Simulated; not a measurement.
# Charge state +4 of H_C in SiC (F-43m), part 2 of 2

How does the lattice of SiC (F-43m) respond to H_C at charge +4, and which states lie at the filling edge? The model is a cell of 54 host atoms with 1 C taken out and 1 H put in.

Plane-wave PAW DFT, r2SCAN and PBEsol; relaxation and single points of a defect supercell at fixed charge in a uniform background.

So far: The starting structure; Geometry, r2SCAN.

### 2. Geometry, r2SCAN (continued)

Level of this step: plane-wave PAW DFT, r2SCAN; relaxation of all atoms of a defect supercell at fixed charge in a uniform background; PAW set soft_1.

Relaxation path:

```
step  energy less that of the first step (eV)  largest force component (eV/Å)
   1                                   0.0000                          3.2766
   2                                  -3.4500                          1.4277
   3                                  -4.2525                          0.2387
   4                                  -4.2727                          0.0711
   5                                  -4.2739                          0.0207
   6                                  -4.2742                          0.0255
   7                                  -4.2757                          0.0661
   8                                  -4.2754                          0.1411
   9                                  -4.2807                          0.0643
  10                                  -4.2835                          0.0785
  11                                  -4.2782                          0.1414
  12                                  -4.2866                          0.0262
  13                                  -4.2864                          0.0446
  14                                  -4.2872                          0.0115
  15                                  -4.2874                          0.0134
```

Relaxation steps 8, 11, 13 were tried and not accepted.

The atoms that moved most (Å, from the sites as typed, ahead of the random displacement, the mean shift of all atoms taken out):

```
atom      dx      dy      dz  length
Si45  -0.166   0.162   0.161   0.282
Si33   0.162  -0.166   0.161   0.282
Si29   0.158   0.158  -0.163   0.277
 H28  -0.143  -0.142  -0.143   0.247
Si27  -0.087  -0.087  -0.088   0.151
Si17   0.027   0.004   0.005   0.027
Si41   0.004   0.026   0.005   0.027
Si49   0.006   0.005   0.026   0.027
```

The largest force component ends at 0.0134 eV/Å, within the tolerance of 0.02 eV/Å. The energy fell by 4.29 eV, counted from the randomly displaced start.

Neighbours of H28 at the end:

```
atom  distance (Å)
Si27         1.790
Si29         2.257
Si45         2.262
Si33         2.264
 C26         2.872
 C22         2.873
 C10         2.874
 C40         3.087
 C44         3.087
 C24         3.087
 C12         3.087
 C32         3.088
 C16         3.089
```

### 3. Single point

This run also reports how far each state near the gap is spread, and the spin density at the nuclei.

Contents of qp4_M1.point/input.yaml:

```yaml
crystal:
  checkpoint: "../qp4_M1.relax.run"
  host: checkpoint
total_charge: 4
basis:
  ecutwfc: 500
  xc_grid: 2
hamiltonian:
  xc: r2scan
  pseudopotentials: { kind: paw, paw: { folder: soft_1 } }
kpoints:
  mp_grid: { grid: [2, 2, 2], shift: [0.5, 0.5, 0.5] }
magnetization:
  spin_polarized: true
  initial_magnetization: 1
  spin_locking: { lock_magnetization: hard }
scf:
  occupations: { method: fixed }
  max_iter: 100
output:
  forces: true
  eigenvalues: true
  charged_corrections:
    epsilon: 7.06
    static_epsilon: 10.43
    defect_position: [0.416667, 0.416667, 0.416667]
  eigenstates: { localisation: true }
  populations: true
  efg: {}
checkpoint:
  read: "../qp4_M1.relax.run"
  write: "../qp4_M1.point.run"
  compress: false
  write_wavefunctions: false
  write_every: 100000
```

The run is started by

```console
dft run input.yaml --threads 4 --pin off --max-ram 7536MiB --backend cpu --events-out ev --progress --plain --runs-dir out
```

Numbers of over 12 decimals in the logs are rounded to 6 here.

What it wrote:

```text
[...]
crystal.checkpoint: the structure is that of <dir>, a `relax` run, at its step 15: its result, under r2scan at a charge of 4 e; 54 atoms read, 0 with a starting moment; crystal.structure_sha256 for this input is
[...]
Crystal: 54 atoms, lattice volume = 558.142 Å³
Basis set: ecut = 500 eV, 14163 PW (Γ), exchange–correlation on 144×144×144 points (8 copies of the dense FFT grid, shifted against one another)
Bands: 159, of which v1, the nominal top of the filled ones, is band 105 counted from 1 (104 counted from 0)
Symmetry: 1 space group operations
[...]
k-points: 4 of 8 (time reversal used)
[...]
Stability of the state it starts from, as read at its close in the collinear treatment: not read, because the mixer in use, unlike msr1, does not test its closes by its own steps (another_mixer); its run was given moments
Starting moments: Σ|m| = 1 μB on 54 of 54 sites; this step starts from the density that it was given
[...]
SCF iter   1: F=—  HF=-23866.123394 eV  |F-HF|=—  |Δ(HF+E_count)|=         —  Δρ=4.57e-7 (↑4.57e-7 ↓4.44e-7)  dr2=3.04e-9  dr2_τ=1.75e-11  dr2_m=1.06e-11  M=1.000 μB ∫|m|=1.139 μB  β_m=1.20  ethr=4.62e-12  ⟨swp⟩=3.0  Hψ=2948  notcnv=0
[...]
SCF iter   2: F=-23866.123394 eV  HF=-23866.123394 eV  |F-HF|=1.75e-9  |Δ(HF+E_count)|=   1.37e-9  Δρ=3.41e-7 (↑3.41e-7 ↓3.36e-7)  dr2=1.75e-9  dr2_τ=9.64e-12  dr2_m=1.26e-12  M=1.000 μB ∫|m|=1.139 μB  ethr=1.46e-12  ⟨swp⟩=2.0  Hψ=1771  notcnv=0
SCF 1 converged in 2 iterations: F = -23866.123394 eV  dr2 = 1.75e-9
[...]
this state was not tested for a lower state beside it, because the mixer in use, unlike msr1, does not test its closes by its own steps (another_mixer; see scf.mixing.algorithm and scf.lower_state_search)
SCF converged after 2 iterations
Magnetization: 1.0000 μB (105.0000 up, 104.0000 down)
Absolute magnetization: 1.1421 μB (∫|ρ↑−ρ↓|, with the PAW one-centre terms)
[...]
Per-site moments (μB) at R_I (Å): [(0.00223628, 0.775848), (0.023790, 0.775306), (0.000200748, 0.773418), [... 51 left out ...]
Free energy (F): -23866.123394 eV
[...]
Internal energy: -23866.123394 eV  (E = F + TS)
E sigma→0 (E₀):  -23866.123394 eV
Fermi energy:    9.076698 (↑ 8.991061, ↓ 9.076698) eV
[...]
--- Forces (eV/Å), atoms counted from 1 ---
  atom   1  Si     0.00140630     0.00043373    -0.00798086
  atom   2  C      0.00065150     0.00013993     0.00504501
  [... 7 atoms left out ...]
  atom  10  C      0.00131352     0.00492117     0.00532242
  [... 15 atoms left out ...]
  atom  26  C     -0.00543479    -0.00865315     0.00150434
  atom  27  Si    -0.00383003    -0.00657385    -0.00530952
  atom  28  H      0.00926342     0.00679717    -0.00530913
  atom  29  Si     0.01338204     0.01272114    -0.00225185
  atom  30  C     -0.00384689    -0.00443632     0.00142019
  [... 2 atoms left out ...]
  atom  33  Si    -0.00779021     0.00897656     0.00542876
  atom  34  C      0.00414359    -0.00040110    -0.00226654
  [... 10 atoms left out ...]
  atom  45  Si     0.01139159    -0.01030640    -0.00374357
  atom  46  C      0.00398140     0.00077468     0.00346998
  [... 8 atoms left out ...]
  max |Σ_I F_I| component: 2.40e-3 eV/Å
--- PAW observables at the nuclei: V_zz in 10²¹ V/m², potentials from the cell's mean, atoms counted from 1 ---
  [... 18 lines on atoms farther from the defect left out ...]
  atom  10  C  V_zz =    +0.673318   η = 0.5732   by run symmetry: allowed
            electrostatic potential = -418.117186 V   contact ρ = 865.640092 e/Å³   contact ρ_s (e/Å³): all electrons +0.014194, valence +0.036062
  [... 30 lines on atoms farther from the defect left out ...]
  atom  26  C  V_zz =    +0.637283   η = 0.2927   by run symmetry: allowed
[...]
atom  27  Si V_zz =    +9.328717   η = 0.0076   by run symmetry: allowed
[...]
atom  28  H  V_zz =    +0.429681   η = 0.0030   by run symmetry: allowed
[...]
atom  29  Si V_zz =   +13.003492   η = 0.0012   by run symmetry: allowed
[...]
atom  30  C  V_zz =    +0.815619   η = 0.6093   by run symmetry: allowed
[...]
atom  33  Si V_zz =   +13.079496   η = 0.0025   by run symmetry: allowed
[...]
atom  34  C  V_zz =    +0.866491   η = 0.8247   by run symmetry: allowed
[...]
atom  45  Si V_zz =   +13.065333   η = 0.0017   by run symmetry: allowed
[...]
atom  46  C  V_zz =    +0.845080   η = 0.7742   by run symmetry: allowed
[...]
--- Charged-cell corrections in eV (Makov–Payne, q = +4.000 e, ε = 7.060 of the electrons, 10.430 with the ions) ---
[...]
E_corr1          = +5.723941  (monopole, q²α_M/2εL)
  F Makov-Payne    = n/a  (the rows are of the electrons' constant alone; dft place-levels tells what screens the charge)
[...]
--- Band table (eV; the first three rows and the last of 8) ---
[...]
[... further k-points left out ...]
--- Löwdin populations: 54 sites ---
  site symbol       q [e]    m [muB]
     0     Si      2.8961    -0.0069
     1      C      4.9247     0.0385
  [... 7 atoms left out ...]
     9      C      4.9074     0.0286
  [... 15 atoms left out ...]
    25      C      4.9055     0.0336
    26     Si      2.9412    -0.0008
    27      H      1.1517    -0.0006
    28     Si      2.8739     0.0002
    29      C      4.9054     0.0312
  [... 2 atoms left out ...]
    32     Si      2.8723     0.0024
    33      C      4.9076     0.0254
  [... 10 atoms left out ...]
    44     Si      2.8725     0.0017
    45      C      4.9070     0.0273
  [... 8 atoms left out ...]
  spilling = 0.009827 (of n_electrons = 209.000000)
```

It took 37 s on 4 threads of Intel Xeon Platinum 8259CL at 2.50GHz (Skylake/Cascade Lake), shared host; peak memory 2.7 GiB; 2.4 min of CPU time.

From eigenstates.tsv, first k-point; energies on the run's zero. The participation number counts the atoms that a state is spread over, of 54; bands count from 0.

```
spin  band  energy (eV)  occupation  participation  largest share on  share
down    98        8.363        1.00           30.3               C48   0.08
down    99        8.413        1.00           38.0                C6   0.04
down   100        8.432        1.00           30.7               C54   0.06
down   101        8.555        1.00           36.4               C50   0.06
down   102        8.586        1.00           36.0               C42   0.05
down   103        9.077        1.00           30.5               C52   0.05
down   104        9.119        0.00           30.1               C14   0.05
down   105       11.052        0.00           13.6               H28   0.17
down   106       11.787        0.00           21.0              Si29   0.15
down   107       11.789        0.00           21.1              Si33   0.13
down   108       12.037        0.00           39.9              Si27   0.07
  up    99        8.335        1.00           38.0               C40   0.04
  up   100        8.403        1.00           30.8               C54   0.06
  up   101        8.481        1.00           37.3               C42   0.05
  up   102        8.484        1.00           37.2               C50   0.05
  up   103        8.988        1.00           30.9               C14   0.05
  up   104        8.991        1.00           30.9                C6   0.05
  up   105       11.042        0.00           13.6               H28   0.17
  up   106       11.774        0.00           20.8              Si33   0.14
  up   107       11.775        0.00           20.6              Si29   0.15
  up   108       12.029        0.00           39.9              Si27   0.07
  up   109       12.505        0.00           36.4              Si29   0.08
```

Valence electrons by atom (Löwdin), nearest atoms first, with the excess over far atoms of the same element, which can also hold differences between inequivalent host sites (the log counts sites from 0):

```
atom  distance from the centre (Å)  electrons  excess
 H28                          0.25      1.152       -
Si27                          2.04      2.941   0.047
Si45                          2.17      2.872  -0.021
Si33                          2.17      2.872  -0.022
Si29                          2.17      2.874  -0.020
 C26                          3.07      4.906  -0.014
 C46                          3.07      4.907  -0.013
 C34                          3.07      4.908  -0.012
```

The largest moments in the atoms' spheres: C6 0.04, C38 0.04, C14 0.04, C50 0.04, C18 0.04, C42 0.04 μB.

Isotropic hyperfine couplings from the contact spin densities (Fermi contact term with core polarisation, no dipolar part), the largest:

```
atom  isotope  distance from the centre (Å)  contact spin density (e/Å³)  A (MHz)
 Si1     29Si                          5.66                       -0.122     16.0
Si13     29Si                          5.66                       -0.120     15.8
Si37     29Si                          5.66                       -0.119     15.6
 Si5     29Si                          5.66                       -0.116     15.3
Si43     29Si                          3.63                      -0.0848     11.2
Si53     29Si                          5.66                      -0.0832     11.0
Si47     29Si                          3.63                      -0.0832     11.0
Si31     29Si                          3.63                      -0.0828     10.9
Si11     29Si                          3.63                      -0.0824     10.9
Si35     29Si                          3.63                      -0.0809     10.7
```

### 4. Single point on the relaxed structure, PBEsol

PBEsol on the same structure is run to see how far the result rests on the functional, though not on the errors that semilocal functionals share. This run also reports how far each state near the gap is spread, and the spin density at the nuclei.

Contents of qp4_M1.pbesol/input.yaml:

```yaml
crystal:
  checkpoint: "../qp4_M1.relax.run"
  host: checkpoint
total_charge: 4
basis:
  ecutwfc: 420
  xc_grid: 2
hamiltonian:
  xc: pbesol
  pseudopotentials: { kind: paw, paw: { folder: soft_1 }, xc_functional: pbe }
kpoints:
  mp_grid: { grid: [2, 2, 2], shift: [0.5, 0.5, 0.5] }
magnetization:
  spin_polarized: true
  initial_magnetization: 1
  spin_locking: { lock_magnetization: hard }
scf:
  occupations: { method: fermi_dirac, width: 0.01 }
  max_iter: 100
output:
  forces: true
  eigenvalues: true
  charged_corrections:
    epsilon: 7.06
    static_epsilon: 10.43
    defect_position: [0.416667, 0.416667, 0.416667]
  eigenstates: { localisation: true }
  populations: true
  efg: {}
checkpoint:
  write: "../qp4_M1.pbesol.run"
  compress: false
  write_wavefunctions: false
  write_every: 100000
```

What it wrote:

```text
[...]
Crystal: 54 atoms, lattice volume = 558.142 Å³
Basis set: ecut = 420 eV, 10969 PW (Γ), exchange–correlation on 128×128×128 points (8 copies of the dense FFT grid, shifted against one another)
Bands: 159, of which v1, the nominal top of the filled ones, is band 105 counted from 1 (104 counted from 0)
Symmetry: 1 space group operations
[...]
k-points: 4 of 8 (time reversal used)
[...]
Starting moments: Σ|m| = 1 μB on 54 of 54 sites
[...]
SCF iter   1: F=—  HF=-23314.948324 eV  |F-HF|=—  |Δ(HF+E_count)|=         —  Δρ=7.78e-2 (↑7.78e-2 ↓7.75e-2)  dr2=1.79e2  dr2_m=5.65e-2  M=1.000 μB ∫|m|=1.001 μB  β_m=0.30  ethr=3.10e-3  ⟨swp⟩=6.0  Hψ=5870  notcnv=0  defer=256
[...]
atom  46  C  V_zz =    +0.805517   η = 0.7601   by run symmetry: allowed
[...]
E_corr1          = +5.723941  (monopole, q²α_M/2εL)
[...]
--- Band table (eV; the first three rows and the last of 8) ---
[...]
[... further k-points left out ...]
--- Löwdin populations: 54 sites ---
  site symbol       q [e]    m [muB]
     0     Si      2.9602    -0.0020
     1      C      4.8648     0.0315
  [... 7 atoms left out ...]
     9      C      4.8456     0.0292
  [... 15 atoms left out ...]
    25      C      4.8444     0.0317
    26     Si      3.0092    -0.0006
    27      H      1.1125    -0.0003
    28     Si      2.9374     0.0024
    29      C      4.8451     0.0298
  [... 2 atoms left out ...]
    32     Si      2.9362     0.0028
    33      C      4.8467     0.0264
  [... 10 atoms left out ...]
    44     Si      2.9362     0.0027
    45      C      4.8462     0.0277
  [... 8 atoms left out ...]
  spilling = 0.009216 (of n_electrons = 209.000000)
[key lines of the parts left out:]
SCF converged after 12 iterations
Magnetization: 1.0000 μB (105.0000 up, 104.0000 down)
Free energy (F): -23260.308503 eV
Fermi energy:    9.021410 (↑ 9.859799, ↓ 8.980361) eV
```

Elapsed: 55 s, on 4 threads; peak memory 2.1 GiB; 3.5 min of CPU time.

Under PBEsol at a 2×2×2 shifted mesh the largest force component on this structure is 0.10 eV/Å.

The largest moments in the atoms' spheres: C14 0.04, C38 0.04, C6 0.04, C42 0.04, C50 0.04, C18 0.04 μB.

Isotropic hyperfine couplings from the contact spin densities (Fermi contact term with core polarisation, no dipolar part), the largest:

```
atom  isotope  distance from the centre (Å)  contact spin density (e/Å³)  A (MHz)
Si13     29Si                          5.66                      -0.0779     10.3
 Si1     29Si                          5.66                      -0.0777     10.2
Si37     29Si                          5.66                      -0.0775     10.2
 Si5     29Si                          5.66                      -0.0767     10.1
Si53     29Si                          5.66                      -0.0604      8.0
```

From the caveats of place-levels on the r2SCAN run of this state at a 2×2×2 shifted mesh, each cut to its opening words:

- charge +4 (1 μB): it parts from the run at its places by a charge that spreads by about 2.1 Å along one vector (1.3 Å or more is wide), by its potential at epsilon 7.06, taken [...]
- charge +4 (1 μB): a band-filling correction moves a carrier to the host's band edge, which changes its energy by -1.313 eV
- charge +4 (1 μB): its alignment with the host at atomic sites is doubtful: the mean over the far sites moves by -0.2839 eV from their farther parts to their nearer, more than [...]
- charge +4 (1 μB): filled levels lie above empty ones at the fixed electron count
- charge +4 (1 μB): flagged: stability check not made

### 5. What came out

```
charge                                                                 : +4
total moment                                                           : 1.00 μB, locked in the input
energy gained in the first finished relaxation of this state as set up : 4.29 eV, from the randomly displaced start
largest displacement from the ideal sites (r2SCAN)                     : 0.28 Å
neighbours of H28 (r2SCAN)                                             : Si 1.79, Si 2.26, Si 2.26, Si 2.26, C 2.87, C 2.87, C 2.87 Å
move of H28 off its site                                               : 0.25 Å
states at the filling edge (r2SCAN, 2×2×2 shifted mesh)                : highest filled above lowest empty
largest moment in an atom's sphere (r2SCAN, 2×2×2 shifted mesh)        : 0.04 μB on C6; 5 others come within a tenth of that
states at the filling edge (PBEsol, 2×2×2 shifted mesh)                : filled in part
largest moment in an atom's sphere (PBEsol, 2×2×2 shifted mesh)        : 0.04 μB on C14; 5 others come within a tenth of that
```

At charge +4 the cell relaxes by 4.29 eV from its start (a figure that depends in part on that start) in its first finished relaxation; after the last one (r2SCAN) atoms stand up to 0.28 Å from the ideal sites. place-levels (r2SCAN) holds charge +4 at 1 μB, and puts (+4/+3) at -0.02 eV (with band filling) above the valence top, with a gap of 1.71 eV. The energy fell by 4.287 eV from the randomly displaced start; against the sites as typed, Si45 ends farthest off, by 0.28 Å, once the mean shift is taken out. Against a neutral run at the same places, place-levels reads the difference in charge as wide (2.08 Å where it is widest against the cell, wide from 1.31 Å); the carrier so read can be that of either run. Under r2SCAN at a 2×2×2 shifted mesh, the highest filled level lies above the lowest empty one, over k-points or spin channels, which fixed occupations don't describe. Under r2SCAN at a 2×2×2 shifted mesh, the place-levels run that reads this state adds a band-filling term of -1.31 eV, which it does where it finds carriers beyond a band edge of the host. Under r2SCAN the spin or a carrier reads as spread out; as far as it is, those hyperfine couplings shrink as the cell grows and aren't those of a centre alone. Under PBEsol at a 2×2×2 shifted mesh, some levels at the filling edge are filled in part, under a smearing of 0.01 eV. Under PBEsol at a 2×2×2 shifted mesh, the place-levels run that reads this state adds a band-filling term of -1.30 eV, which it does where it finds carriers beyond a band edge of the host. Keep in mind (r2SCAN results): r2SCAN makes the gap too small and tends to spread out bound carriers.

[Logs are printed without paths, hosts, clocks, repeated set-up lines and the standing remarks that a program may print on its own settings, such as how far it seeks lower states.]

[Hosts, paths, dates, database ids (printed as entryN), source tags and the programs' standing remarks are cut or masked in the printed files.]

[A defect's name tells the site on which it was built; relaxed atoms can leave that site.]

[For some hosts the program warned that the k-mesh of the response run may be too coarse for force constants and the static dielectric constant; such warnings are not shown here.]
